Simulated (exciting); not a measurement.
Consider SiO2 (Quartz), space group P3_121.

```cif
data_structure
_symmetry_space_group_name_H-M 'P 1'
_symmetry_Int_Tables_number 1
_cell_length_a 4.9158
_cell_length_b 4.9158
_cell_length_c 5.4091
_cell_angle_alpha 90.000
_cell_angle_beta 90.000
_cell_angle_gamma 120.000
_cell_volume 113.20
loop_
_atom_site_label
_atom_site_type_symbol
_atom_site_fract_x
_atom_site_fract_y
_atom_site_fract_z
_atom_site_occupancy
Si1 Si 0.46970 0.46970 0.00000 1
Si2 Si 0.00000 0.53030 0.66667 1
Si3 Si 0.53030 0.00000 0.33333 1
O4 O 0.85380 0.26800 0.45233 1
O5 O 0.73200 0.58580 0.78567 1
O6 O 0.41420 0.14620 0.11900 1
O7 O 0.26800 0.85380 0.54767 1
O8 O 0.58580 0.73200 0.21433 1
O9 O 0.14620 0.41420 0.88100 1
```

Absorber: atom 1, with 4 O at 1.61 Å (tetrahedral, site symmetry 2). Method: exciting, all-electron LAPW+lo, LDA, exchange and screened direct term (singlet BSE), 3×3×3 shifted k points, 38 conduction bands, |G+q| up to 3 bohr⁻¹, full RPA screening with nempty = 70, Lorentzian half width 0.45 eV.

Question: What does the Si K spectrum look like, and is there a bound core exciton?

Bound core exciton? Yes on this mesh: the first bright state (over 5 % of the brightest) lies at -0.65 eV from the Kohn–Sham onset and at -1.10 eV from the lowest bare transition of its own mesh; weaker or dark states reach down to -2.01 eV. Maxima (height): -0.6 eV (1.00) and 7.1 eV (0.15).

Energy from the Kohn–Sham onset, core level to the lowest empty state found on the meshes used; Im ε in relative units:

| E (eV) | Im ε |
| --- | --- |
| -4.0 | 0.02 |
| -3.5 | 0.03 |
| -3.0 | 0.04 |
| -2.5 | 0.06 |
| -2.0 | 0.10 |
| -1.5 | 0.20 |
| -1.0 | 0.55 |
| -0.5 | 0.98 |
| 0.0 | 0.48 |
| 0.5 | 0.22 |
| 1.0 | 0.13 |
| 1.5 | 0.09 |
| 2.0 | 0.09 |
| 2.5 | 0.09 |
| 3.0 | 0.10 |
| 3.5 | 0.10 |
| 4.0 | 0.10 |
| 4.5 | 0.09 |
| 5.0 | 0.09 |
| 5.5 | 0.10 |
| 6.0 | 0.11 |
| 6.5 | 0.12 |
| 7.0 | 0.15 |
| 7.5 | 0.13 |
| 8.0 | 0.09 |
| 8.5 | 0.08 |
| 9.0 | 0.09 |
| 9.5 | 0.10 |
| 10.0 | 0.10 |
| 10.5 | 0.09 |
| 11.0 | 0.08 |
| 11.5 | 0.08 |
| 12.0 | 0.08 |
| 12.5 | 0.07 |
| 13.0 | 0.08 |
| 13.5 | 0.08 |
| 14.0 | 0.07 |
| 14.5 | 0.07 |
| 15.0 | 0.07 |
| 15.5 | 0.06 |
| 16.0 | 0.06 |
| 16.5 | 0.06 |

A mesh of 27 points doesn't converge binding energies, and fine structure above the first lines is partly noise of the mesh. Exchange and the short-range direct term aren't converged in the kernel cutoff. The zero comes from the unshifted 3×3×3 ground-state mesh; it is exact only where the band minimum lies on that mesh. The structure is a published determination, not relaxed.

Measured cost of this study's runs, whether or not they are used above (exciting, LDA, LAPW, SiO2, 9 atoms, k-mesh 3×3×3), all on 4 MPI ranks of Arm Neoverse V2, shared host:

| run | empty bands | runs | wall time |
| --- | --- | --- | --- |
| SCF | – | 2 | 6.8 to 9.6 min each |
| core-level BSE | 38 | 1 | 20 min |

Each time is that of one step. Some steps read the files of earlier runs, which need not all be listed here.

[Banner, clock and machine lines of the logs are left out without a mark of their own.]

[Logs are printed without paths, hosts, clocks, repeated set-up lines and the standing remarks that a program may print on its own settings, such as how far it seeks lower states.]

[Hosts, paths, dates, database ids (printed as entryN), source tags and the programs' standing remarks are cut or masked in the printed files.]
